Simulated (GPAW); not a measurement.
Two runs on TiO2 (C2/m).

Symmetry: C2/m, No. 12, monoclinic system. The conventional cell has a = 12.307 Å, b = 3.767 Å, c = 6.616 Å, α = 90.00°, β = 106.95°, γ = 90.00°. Ti has 5 O at 1.78 to 2.03 Å nearest. Nearest to Ti lie 6 O at 1.86 to 2.16 Å. Nearest to O lie 3 Ti at 1.86 to 2.16 Å. Nearest to O lie 3 Ti at 1.94 to 2.03 Å. Nearest to O lie 2 Ti at 1.78 to 1.87 Å. O has 3 Ti at 1.96 to 2.16 Å nearest. Farther neighbours and most contacts between anions are not listed.

```
Ti O
1.0
     6.15358   -1.88347    0.00000
     6.15358    1.88347    0.00000
    -1.92833    0.00000    6.32897
Ti O
4 8
Direct
  0.80471 0.80471 0.71624
  0.09993 0.09993 0.71040
  0.19529 0.19529 0.28376
  0.90007 0.90007 0.28960
  0.05835 0.05835 0.36998
  0.63807 0.63807 0.70660
  0.13281 0.13281 0.00471
  0.94165 0.94165 0.63002
  0.73651 0.73651 0.34750
  0.86719 0.86719 0.99529
  0.26349 0.26349 0.65250
  0.36193 0.36193 0.29340
```

The cell and positions are those that the Materials Project relaxed with its own functionals (PBE, PBE+U or r2SCAN), kept fixed. This is not the form that TiO2 usually takes at ambient conditions.

The first (GPAW, G0W0 on LDA, PAW, 4×4×2 mesh, 229 bands, screening to 78 eV, Godby-Needs plasmon pole) moved the gap on the mesh from 2.68 eV to 4.73 eV.

**Question.** What gap does the second give (GPAW, one-shot PBE0 on LDA, PAW, 4×4×2 mesh, static)?

6.07 eV, that is +1.34 eV from the first. A hybrid holds a fixed share of exchange, and no screening is computed.

The 4×4×2 mesh is coarse for this cell, which bears on the long-range parts of exchange and screening.

Measured cost of this study's runs, whether or not they are used above (GPAW, TiO2, 12 atoms, cutoff 600 eV), all on 4 MPI ranks of Intel Xeon 6975P-C (Granite Rapids), shared host:

| run | level | k-mesh | bands | screening cutoff | frequencies | wall time |
| --- | --- | --- | --- | --- | --- | --- |
| SCF | LDA | 6×6×4 | – | – | – | 2.4 min |
| states at fixed density | LDA | 4×4×2 | 503 | – | – | 4.7 min |
| G0W0 | LDA | 4×4×2 | 229 | 78 eV | plasmon pole | 7.1 min |
| hybrid levels | PBE0 on LDA | 4×4×2 | – | – | – | 8.9 s |

Each time is that of one step. Some steps read the files of earlier runs, which need not all be listed here.

[Paths, hosts, dates, memory and timing lines, banners, echoed tables and standing remarks are left out of the program output.]

[Logs are printed without paths, hosts, clocks, repeated set-up lines and the standing remarks that a program may print on its own settings, such as how far it seeks lower states.]

[Runs of the session that timed out or met a known fault of the program may be left out.]

[Hosts, paths, dates, database ids (printed as entryN), source tags and the programs' standing remarks are cut or masked in the printed files.]
